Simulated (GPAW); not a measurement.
# CaF2 (Fluorite): dielectric function

Aim: the dielectric function of CaF2 (Fluorite), with and without local fields.

Program: GPAW 26.7.0. Level of theory: LDA and many-body steps on it, plane waves. Results are calculated unless marked as measured.

## 1. The starting structure

It takes space group Fm-3m (No. 225, cubic). The conventional cell has a = 5.462 Å, b = 5.462 Å, c = 5.462 Å, α = 90.00°, β = 90.00°, γ = 90.00°. Ca has 8 F at 2.37 Å nearest. Nearest to F lie 4 Ca at 2.37 Å. Farther neighbours and most contacts between anions are not listed.

Structure file:

```cif
data_structure
_symmetry_space_group_name_H-M 'Fm-3m'
_symmetry_Int_Tables_number 225
_cell_length_a 5.4620
_cell_length_b 5.4620
_cell_length_c 5.4620
_cell_angle_alpha 90.000
_cell_angle_beta 90.000
_cell_angle_gamma 90.000
_cell_volume 162.95
loop_
_atom_site_label
_atom_site_type_symbol
_atom_site_symmetry_multiplicity
_atom_site_Wyckoff_symbol
_atom_site_fract_x
_atom_site_fract_y
_atom_site_fract_z
_atom_site_occupancy
Ca1 Ca 4 a 0.00000 0.00000 0.00000 1
F1 F 8 c 0.25000 0.75000 0.75000 1
```

The cell and positions come from the Crystallography Open Database and are kept as given unless a step says otherwise.

## 2. Empty states on the mesh, 10×10×10 mesh, 54 bands

This step: GPAW 26.7.0; DFT, LDA, plane waves, PAW.

The sums over transitions need many empty states on a uniform mesh; this step solves for them.

run.py

```python
import json
import numpy as np
from gpaw.mpi import world
from gpaw import GPAW

calc = GPAW('gs.gpw').fixed_density(kpts={'size': (10, 10, 10), 'gamma': True},
    nbands=63,
    convergence={'bands': 54},
    txt='nscf.txt')
calc.write('full.gpw', mode='all')
res = {}
kpts = calc.get_ibz_k_points()
res['kpts'] = kpts
res['eigenvalues'] = [calc.get_eigenvalues(kpt=k) for k in range(len(kpts))]
res['n_electrons'] = calc.get_number_of_electrons()

if world.rank == 0:
    with open('result.json', 'w') as f:
        json.dump(res, f, default=lambda x: x.tolist())
```

Launch:

```sh
> mpirun -n 4 gpaw python run.py
```

Numbers of over 12 decimals in the logs are rounded to 6 here.

The log of the run:

```text
Diagonalizing LCAO Hamiltonian
Converting LCAO to pw mode
convergence criteria:
- Maximum integral of absolute [eigenst]ate change: 4e-08 eV^2 / valence electron
maximum number of iterations: 100

SCF iterations
|iter     |     time |      energy | eigst |  dens |
|iter:   1|  |             | +3.92 |       |
|iter:   2|  |             | +2.58 |       |
|iter:   3|  |             | +1.21 |       |
[...]
|iter:   8|  |             | -5.68 |       |
|iter:   9|  |             | -6.86 |       |
|iter:  10|  |             | -7.50c|       |
SCF steps: 10
  __  _  _
 | _ |_)|_||  |
 |__||  | ||/\| - 26.7.0

Input parameters:
  mode=PW(ecut=600.0),
  convergence={'bands': 54},
  gpts=array([24, 24, 24]),
  kpts=MonkhorstPack(size=(10, 10, 10), gamma=True),
  maxiter=100,
  nbands=63,
  occupations=Occupations(name='fermi-dirac', width=0.001, fixmagmom=False),
  parallel={},
  xc=XC(name='LDA')
# Writing to full.gpw (mode='all')
  [... matrices ...]

timing:  # [seconds]
  Total: 0.061  # ━━━━━━━━━━━━━━━━━━━━━━━━━━━━━━━━━━━━━━━━━━━━━━━━━━━━━━━━━━━
```

Wall time 27 s (4 MPI ranks of Arm Neoverse V1, shared host); peak memory 0.75 GiB.

This step gave:

* gap: 6.897 eV
* k of the valence top: 0.5, 0.5, 0
* k of the conduction bottom: 0, 0, 0
* least direct gap: 7.159 eV
* k points computed: 47
* lowest point of the top converged band, above the valence top: 51.5544 eV

On this mesh the gap is 6.897 eV.

## 3. RPA response

The response function is computed on a frequency grid, with local fields up to the given cutoff.

This step: linear response, RPA, on LDA, plane waves, PAW.

run.py

```python
import json
import numpy as np
from gpaw.mpi import world
from gpaw.response.df import DielectricFunction

df = DielectricFunction('full.gpw',
    ecut=50,
    nbands=54,
    eta=0.2,
    frequencies={'type': 'nonlinear', 'domega0': 0.05, 'omega2': 10.0},
    intraband=False,
    txt='df.txt')
res = {'optical': {}, 'eels': []}
for d in 'x':
    y0, y = df.get_dielectric_function(direction=d, xc='RPA', filename=None)
    res['optical'][d] = [y0.real, y0.imag, y.real, y.imag]
res['w'] = df.get_frequencies()
for q_c in [[0.1, 0, 0], [0.2, 0, 0], [0.5, 0, 0], [0.8, 0, 0], [1.2, 0, 0]]:
    res['eels'].append(df.get_eels_spectrum(q_c=q_c, xc='RPA', filename=None))

if world.rank == 0:
    with open('result.json', 'w') as f:
        json.dump(res, f, default=lambda x: x.tolist())
```

Launch:

```sh
> mpirun -n 4 gpaw python run.py
```

The log of the run:

```text
Using integrator: PointIntegrator
NonLinearFrequencyDescriptor(from 0.000 to 92.610 eV, 384 points)
Nonperiodic BCs:  [False False False]
Using integrator: PointIntegrator
NonLinearFrequencyDescriptor(from 0.000 to 92.610 eV, 384 points)
Nonperiodic BCs:  [False False False]

Calculating chi0 body with:
    Ground state adapter containing:
    Number of spins: 1
    Number of kpoints: 1000
    Number of irreducible kpoints: 47
    Number of completely occupied states: 12
    Number of partially occupied states: 12
    Occupied states memory: 2.53125 M / cpu

    Linear response parametrization:
    q_c: [0.0, 0.0, 0.0]
    Number of frequency points: 384
    Planewave cutoff: 50.0
    Number of bands: 54
    Number of planewaves: 27
    Broadening (eta): 0.2
    comm.size: 4
    kncomm.size: 4
    blockcomm.size: 1

    Memory estimate of potentially large arrays:
        chi0_wGG: 4.271484375 M / cpu
Integrating chi0 body.

Symmetries of q_c:
    Direct symmetries (Uq -> q): 48
    Indirect symmetries (TUq -> q): 0
In total 48 allowed symmetries.

  [... matrices ...]
47 groups of equivalent kpoints. 95.3% reduction.

Integral kind: spectral function

Calculating chi0 optical extensions with:
    Ground state adapter containing:
    Number of spins: 1
    Number of kpoints: 1000
    Number of irreducible kpoints: 47
    Number of completely occupied states: 12
    Number of partially occupied states: 12
    Occupied states memory: 2.53125 M / cpu

    Linear response parametrization:
    Number of frequency points: 384
    Planewave cutoff: 50.0
    Number of bands: 54
    Number of planewaves: 27
    Broadening (eta): 0.2
Integrating chi0 head and wings.

Symmetries of q_c:
    Direct symmetries (Uq -> q): 48
    Indirect symmetries (TUq -> q): 0
In total 48 allowed symmetries.

  [... matrices ...]
47 groups of equivalent kpoints. 95.3% reduction.

Integral kind: spectral function wings

Calculating chi0 body with:
    Ground state adapter containing:
    Number of spins: 1
    Number of kpoints: 1000
    Number of irreducible kpoints: 47
    Number of completely occupied states: 12
    Number of partially occupied states: 12
    Occupied states memory: 2.53125 M / cpu

    Linear response parametrization:
    q_c: [0.1, 0.0, 0.0]
    Number of frequency points: 384
    Planewave cutoff: 50.0
    Number of bands: 54
    Number of planewaves: 27
    Broadening (eta): 0.2
    comm.size: 4
    kncomm.size: 4
    blockcomm.size: 1

    Memory estimate of potentially large arrays:
        chi0_wGG: 4.271484375 M / cpu
Integrating chi0 body.

Symmetries of q_c:
    Direct symmetries (Uq -> q): 6
    Indirect symmetries (TUq -> q): 0
In total 6 allowed symmetries.

  [... matrices ...]
220 groups of equivalent kpoints. 78.0% reduction.

Integral kind: spectral function

[... 4 further calls ...]
```

Wall time 43 s (4 MPI ranks); peak memory 0.97 GiB.

This step gave:

```
ε at zero frequency           : 2.263
the same without local fields : 2.392
```

The static value is 2.26.

The ε₂ has structure finer than the step of the table below, so its rows give means over 1 eV, whole bins alone (the curve runs from 0 to 39.8 eV). Peaks (eV: height): xx, no local fields 10.2: 4.32, 22.2: 1.76, 26.4: 3.36; xx, local fields 10.4: 4.16, 22.4: 1.40, 32.2: 1.60.

RPA, broadening 0.2 eV. Table of ε₂ by photon energy; means over each step:

| photon energy (eV) | xx, no local fields | xx, local fields |
| --- | --- | --- |
| 1 | 0.00350 | 0.00326 |
| 2 | 0.00741 | 0.00690 |
| 3 | 0.0123 | 0.0115 |
| 4 | 0.0191 | 0.0179 |
| 5 | 0.0302 | 0.0283 |
| 6 | 0.0533 | 0.0503 |
| 7 | 0.182 | 0.177 |
| 8 | 0.584 | 0.569 |
| 9 | 1.39 | 1.26 |
| 10 | 3.89 | 3.64 |
| 11 | 3.19 | 3.13 |
| 12 | 2.08 | 2.00 |
| 13 | 0.853 | 0.840 |
| 14 | 0.444 | 0.435 |
| 15 | 0.594 | 0.567 |
| 16 | 0.664 | 0.611 |
| 17 | 0.685 | 0.618 |
| 18 | 0.618 | 0.536 |
| 19 | 0.659 | 0.557 |
| 20 | 0.665 | 0.549 |
| 21 | 0.825 | 0.632 |
| 22 | 1.55 | 1.18 |
| 23 | 1.11 | 0.974 |
| 24 | 1.02 | 0.640 |
| 25 | 1.60 | 0.677 |
| 26 | 2.82 | 0.683 |
| 27 | 2.85 | 0.747 |
| 28 | 1.74 | 0.834 |
| 29 | 0.752 | 1.07 |
| 30 | 0.556 | 1.03 |
| 31 | 0.444 | 0.941 |
| 32 | 0.322 | 1.43 |
| 33 | 0.273 | 1.16 |
| 34 | 0.288 | 0.699 |
| 35 | 0.266 | 0.546 |
| 36 | 0.307 | 0.430 |
| 37 | 0.282 | 0.340 |
| 38 | 0.200 | 0.259 |
| 39 | 0.250 | 0.295 |

The loss function, xx has structure finer than the step of the table below, so its rows give means over 1 eV, whole bins alone (the curve runs from 0 to 39.8 eV). Peaks (eV: height): 13.2: 1.41, 23.0: 0.602, 35.4: 1.31.

Optical limit, local fields. The loss function, xx by energy loss; means over each step:

energy loss (eV), loss function, xx and a bar:
```
        1       0.00 
        2       0.00 
        3       0.00 
        4       0.00 
        5       0.00 
        6       0.01 
        7       0.02 
        8       0.05 #
        9       0.07 ##
       10       0.15 ###
       11       0.32 #######
       12       0.51 ############
       13       1.09 #########################
       14       0.52 ############
       15       0.35 ########
       16       0.35 ########
       17       0.34 ########
       18       0.30 #######
       19       0.27 ######
       20       0.24 ######
       21       0.22 #####
       22       0.31 #######
       23       0.56 #############
       24       0.42 ##########
       25       0.37 #########
       26       0.36 ########
       27       0.34 ########
       28       0.36 ########
       29       0.42 ##########
       30       0.52 ############
       31       0.48 ###########
       32       0.47 ###########
       33       0.88 #####################
       34       1.25 #############################
       35       1.28 ##############################
       36       1.19 ############################
       37       0.99 #######################
       38       0.64 ###############
       39       0.51 ############
```

The -Im 1/eps(q) has structure finer than the step of the table below, so its rows give means over 1 eV, whole bins alone (the curve runs from 0 to 39.8 eV). Peaks (eV: height): q = 0.199 1/A 13.2: 1.35, 23.0: 0.572, 35.4: 1.33; q = 0.398 1/A 13.2: 1.17, 23.2: 0.526, 35.4: 1.21; q = 0.996 1/A 13.4: 0.592, 24.2: 0.460, 30.2: 0.480, 35.4: 0.921; q = 1.594 1/A 19.6: 0.271, 25.0: 0.401, 29.8: 0.430, 35.6: 0.593; q = 2.391 1/A 13.2: 0.112, 29.8: 0.276, 35.4: 0.405.

RPA, local fields; q along the first reciprocal vector. -Im 1/eps(q) against energy loss; means over each step:

| energy loss (eV) | q = 0.199 1/A | q = 0.398 1/A | q = 0.996 1/A | q = 1.594 1/A | q = 2.391 1/A |
| --- | --- | --- | --- | --- | --- |
| 1 | 6.2e-4 | 6.0e-4 | 4.6e-4 | 3.1e-4 | 1.5e-4 |
| 2 | 0.00129 | 0.00124 | 9.5e-4 | 6.5e-4 | 3.0e-4 |
| 3 | 0.00206 | 0.00197 | 0.00152 | 0.00103 | 4.8e-4 |
| 4 | 0.00302 | 0.00288 | 0.00222 | 0.00150 | 6.8e-4 |
| 5 | 0.00434 | 0.00414 | 0.00318 | 0.00215 | 9.5e-4 |
| 6 | 0.00660 | 0.00621 | 0.00471 | 0.00317 | 0.00133 |
| 7 | 0.0164 | 0.0134 | 0.00804 | 0.00543 | 0.00209 |
| 8 | 0.0463 | 0.0429 | 0.0288 | 0.0210 | 0.00618 |
| 9 | 0.0667 | 0.0732 | 0.0968 | 0.0714 | 0.0184 |
| 10 | 0.148 | 0.154 | 0.136 | 0.0896 | 0.0332 |
| 11 | 0.299 | 0.279 | 0.231 | 0.137 | 0.0666 |
| 12 | 0.498 | 0.489 | 0.356 | 0.242 | 0.0775 |
| 13 | 1.06 | 0.946 | 0.484 | 0.216 | 0.0975 |
| 14 | 0.543 | 0.537 | 0.361 | 0.172 | 0.0664 |
| 15 | 0.351 | 0.322 | 0.214 | 0.146 | 0.0544 |
| 16 | 0.343 | 0.315 | 0.202 | 0.173 | 0.0773 |
| 17 | 0.343 | 0.343 | 0.281 | 0.174 | 0.0774 |
| 18 | 0.304 | 0.306 | 0.264 | 0.202 | 0.0967 |
| 19 | 0.278 | 0.286 | 0.297 | 0.241 | 0.123 |
| 20 | 0.245 | 0.257 | 0.273 | 0.247 | 0.125 |
| 21 | 0.218 | 0.219 | 0.207 | 0.192 | 0.119 |
| 22 | 0.309 | 0.302 | 0.231 | 0.174 | 0.0965 |
| 23 | 0.532 | 0.489 | 0.337 | 0.243 | 0.123 |
| 24 | 0.420 | 0.443 | 0.444 | 0.294 | 0.177 |
| 25 | 0.366 | 0.386 | 0.406 | 0.387 | 0.202 |
| 26 | 0.355 | 0.363 | 0.343 | 0.340 | 0.230 |
| 27 | 0.340 | 0.354 | 0.355 | 0.326 | 0.252 |
| 28 | 0.352 | 0.356 | 0.322 | 0.309 | 0.257 |
| 29 | 0.404 | 0.383 | 0.336 | 0.322 | 0.235 |
| 30 | 0.508 | 0.479 | 0.444 | 0.402 | 0.261 |
| 31 | 0.474 | 0.441 | 0.361 | 0.325 | 0.218 |
| 32 | 0.469 | 0.396 | 0.319 | 0.275 | 0.196 |
| 33 | 0.870 | 0.667 | 0.494 | 0.310 | 0.218 |
| 34 | 1.24 | 1.02 | 0.728 | 0.451 | 0.304 |
| 35 | 1.30 | 1.17 | 0.893 | 0.566 | 0.376 |
| 36 | 1.20 | 1.14 | 0.879 | 0.583 | 0.371 |
| 37 | 1.01 | 1.02 | 0.782 | 0.574 | 0.336 |
| 38 | 0.671 | 0.726 | 0.678 | 0.532 | 0.324 |
| 39 | 0.522 | 0.575 | 0.620 | 0.522 | 0.377 |

## 4. ALDA response

This step: linear response, ALDA, on LDA, plane waves, PAW.

Changes to run.py since step 3:

```diff
@@ -14,7 +14,7 @@
 for d in 'x':
-    y0, y = df.get_dielectric_function(direction=d, xc='RPA', filename=None)
+    y0, y = df.get_dielectric_function(direction=d, xc='ALDA', filename=None)
     res['optical'][d] = [y0.real, y0.imag, y.real, y.imag]
 res['w'] = df.get_frequencies()
-for q_c in [[0.1, 0, 0], [0.2, 0, 0], [0.5, 0, 0], [0.8, 0, 0], [1.2, 0, 0]]:
-    res['eels'].append(df.get_eels_spectrum(q_c=q_c, xc='RPA', filename=None))
+for q_c in [[0.5, 0, 0]]:
+    res['eels'].append(df.get_eels_spectrum(q_c=q_c, xc='ALDA', filename=None))
```

Launch:

```sh
> mpirun -n 4 gpaw python run.py
```

The log of the run:

```text
Using integrator: PointIntegrator
NonLinearFrequencyDescriptor(from 0.000 to 92.610 eV, 384 points)
Nonperiodic BCs:  [False False False]
Using integrator: PointIntegrator
NonLinearFrequencyDescriptor(from 0.000 to 92.610 eV, 384 points)
Nonperiodic BCs:  [False False False]

Calculating chi0 body with:
    Ground state adapter containing:
    Number of spins: 1
    Number of kpoints: 1000
    Number of irreducible kpoints: 47
    Number of completely occupied states: 12
    Number of partially occupied states: 12
    Occupied states memory: 2.53125 M / cpu

    Linear response parametrization:
    q_c: [0.0, 0.0, 0.0]
    Number of frequency points: 384
    Planewave cutoff: 50.0
    Number of bands: 54
    Number of planewaves: 27
    Broadening (eta): 0.2
    comm.size: 4
    kncomm.size: 4
    blockcomm.size: 1

    Memory estimate of potentially large arrays:
        chi0_wGG: 4.271484375 M / cpu
Integrating chi0 body.

Symmetries of q_c:
    Direct symmetries (Uq -> q): 48
    Indirect symmetries (TUq -> q): 0
In total 48 allowed symmetries.

  [... matrices ...]
47 groups of equivalent kpoints. 95.3% reduction.

Integral kind: spectral function

Calculating chi0 optical extensions with:
    Ground state adapter containing:
    Number of spins: 1
    Number of kpoints: 1000
    Number of irreducible kpoints: 47
    Number of completely occupied states: 12
    Number of partially occupied states: 12
    Occupied states memory: 2.53125 M / cpu

    Linear response parametrization:
    Number of frequency points: 384
    Planewave cutoff: 50.0
    Number of bands: 54
    Number of planewaves: 27
    Broadening (eta): 0.2
Integrating chi0 head and wings.

Symmetries of q_c:
    Direct symmetries (Uq -> q): 48
    Indirect symmetries (TUq -> q): 0
[...]
In total: 1.000000 of the surface norm square could be covered on average

    RSHE of atom 2
      (l,m)   max weight  avg weight  included
[...]
[... further lines of this kind ...]
      In total: 1.000000 of the surface norm square is covered on average
      In total: 1.000000 of the surface norm square could be covered on average

  [... matrices ...]

Calculating chi0 body with:
    Ground state adapter containing:
    Number of spins: 1
    Number of kpoints: 1000
    Number of irreducible kpoints: 47
    Number of completely occupied states: 12
    Number of partially occupied states: 12
    Occupied states memory: 2.53125 M / cpu

    Linear response parametrization:
    q_c: [0.5, 0.0, 0.0]
    Number of frequency points: 384
    Planewave cutoff: 50.0
    Number of bands: 54
    Number of planewaves: 34
    Broadening (eta): 0.2
    comm.size: 4
    kncomm.size: 4
    blockcomm.size: 1

    Memory estimate of potentially large arrays:
        chi0_wGG: 6.7734375 M / cpu
Integrating chi0 body.

Symmetries of q_c:
    Direct symmetries (Uq -> q): 12
    Indirect symmetries (TUq -> q): 0
In total 12 allowed symmetries.

  [... matrices ...]
116 groups of equivalent kpoints. 88.4% reduction.

Integral kind: spectral function

Calculating ALDA kernel
Calculating f(G)
    Calculating PAW corrections

    RSHE of atom 0
      (l,m)   max weight  avg weight  included
[...]
(4,-2)  0.00000000  0.00000000  yes
      (4,-1)  0.00000000  0.00000000  yes
      In total: 1.000000 of the surface norm square is covered on average
      In total: 1.000000 of the surface norm square could be covered on average

    RSHE of atom 1
      (l,m)   max weight  avg weight  included
[... further lines of this kind ...]
      In total: 1.000000 of the surface norm square is covered on average
      In total: 1.000000 of the surface norm square could be covered on average

    RSHE of atom 2
      (l,m)   max weight  avg weight  included
      In total: 1.000000 of the surface norm square is covered on average
      In total: 1.000000 of the surface norm square could be covered on average
```

The job ended after 13 s (4 MPI ranks; peak memory 0.98 GiB; 51 s of CPU time).

Numbers from this step:

| Property | Result |
| --- | --- |
| ε at zero frequency | 2.323 |
| the same without local fields | 2.392 |

The static value is 2.32.

## 5. RPA response, local-field cutoff (10×10×10 mesh, 54 bands, screening to 100 eV, broadening 0.2 eV)

This step: linear response, RPA, on LDA, plane waves, PAW.

Changes to run.py since step 4:

```diff
@@ -6,3 +6,3 @@
 df = DielectricFunction('full.gpw',
-    ecut=50,
+    ecut=100,
     nbands=54,
@@ -14,3 +14,3 @@
 for d in 'x':
-    y0, y = df.get_dielectric_function(direction=d, xc='ALDA', filename=None)
+    y0, y = df.get_dielectric_function(direction=d, xc='RPA', filename=None)
     res['optical'][d] = [y0.real, y0.imag, y.real, y.imag]
@@ -18,3 +18,3 @@
 for q_c in [[0.5, 0, 0]]:
-    res['eels'].append(df.get_eels_spectrum(q_c=q_c, xc='ALDA', filename=None))
+    res['eels'].append(df.get_eels_spectrum(q_c=q_c, xc='RPA', filename=None))
```

Launch:

```sh
> mpirun -n 4 gpaw python run.py
```

The log of the run:

```text
Using integrator: PointIntegrator
NonLinearFrequencyDescriptor(from 0.000 to 92.610 eV, 384 points)
Nonperiodic BCs:  [False False False]
Using integrator: PointIntegrator
NonLinearFrequencyDescriptor(from 0.000 to 92.610 eV, 384 points)
Nonperiodic BCs:  [False False False]

Calculating chi0 body with:
    Ground state adapter containing:
    Number of spins: 1
    Number of kpoints: 1000
    Number of irreducible kpoints: 47
    Number of completely occupied states: 12
    Number of partially occupied states: 12
    Occupied states memory: 2.53125 M / cpu

    Linear response parametrization:
    q_c: [0.0, 0.0, 0.0]
    Number of frequency points: 384
    Planewave cutoff: 100.0
    Number of bands: 54
    Number of planewaves: 89
    Broadening (eta): 0.2
    comm.size: 4
    kncomm.size: 4
    blockcomm.size: 1

    Memory estimate of potentially large arrays:
        chi0_wGG: 46.412109375 M / cpu
Integrating chi0 body.

Symmetries of q_c:
    Direct symmetries (Uq -> q): 48
    Indirect symmetries (TUq -> q): 0
In total 48 allowed symmetries.

  [... matrices ...]
47 groups of equivalent kpoints. 95.3% reduction.

Integral kind: spectral function

Calculating chi0 optical extensions with:
    Ground state adapter containing:
    Number of spins: 1
    Number of kpoints: 1000
    Number of irreducible kpoints: 47
    Number of completely occupied states: 12
    Number of partially occupied states: 12
    Occupied states memory: 2.53125 M / cpu

    Linear response parametrization:
    Number of frequency points: 384
    Planewave cutoff: 100.0
    Number of bands: 54
    Number of planewaves: 89
    Broadening (eta): 0.2
Integrating chi0 head and wings.

Symmetries of q_c:
    Direct symmetries (Uq -> q): 48
    Indirect symmetries (TUq -> q): 0
In total 48 allowed symmetries.

  [... matrices ...]
47 groups of equivalent kpoints. 95.3% reduction.

Integral kind: spectral function wings

Calculating chi0 body with:
    Ground state adapter containing:
    Number of spins: 1
    Number of kpoints: 1000
    Number of irreducible kpoints: 47
    Number of completely occupied states: 12
    Number of partially occupied states: 12
    Occupied states memory: 2.53125 M / cpu

    Linear response parametrization:
    q_c: [0.5, 0.0, 0.0]
    Number of frequency points: 384
    Planewave cutoff: 100.0
    Number of bands: 54
    Number of planewaves: 90
    Broadening (eta): 0.2
    comm.size: 4
    kncomm.size: 4
    blockcomm.size: 1

    Memory estimate of potentially large arrays:
        chi0_wGG: 47.4609375 M / cpu
Integrating chi0 body.

Symmetries of q_c:
    Direct symmetries (Uq -> q): 12
    Indirect symmetries (TUq -> q): 0
In total 12 allowed symmetries.

  [... matrices ...]
116 groups of equivalent kpoints. 88.4% reduction.

Integral kind: spectral function
```

Wall time 14 s (4 MPI ranks); peak memory 1.3 GiB.

This step gave:

* ε at zero frequency: 2.236
* the same without local fields: 2.392

The static value is 2.24.

(Part 1 of 2 ends here.)

[Paths, hosts, dates, memory and timing lines, banners, echoed tables and standing remarks are left out of the program output.]

[Logs are printed without paths, hosts, clocks, repeated set-up lines and the standing remarks that a program may print on its own settings, such as how far it seeks lower states.]

[Runs of the session that timed out or met a known fault of the program may be left out.]

[Hosts, paths, dates, database ids (printed as entryN), source tags and the programs' standing remarks are cut or masked in the printed files.]
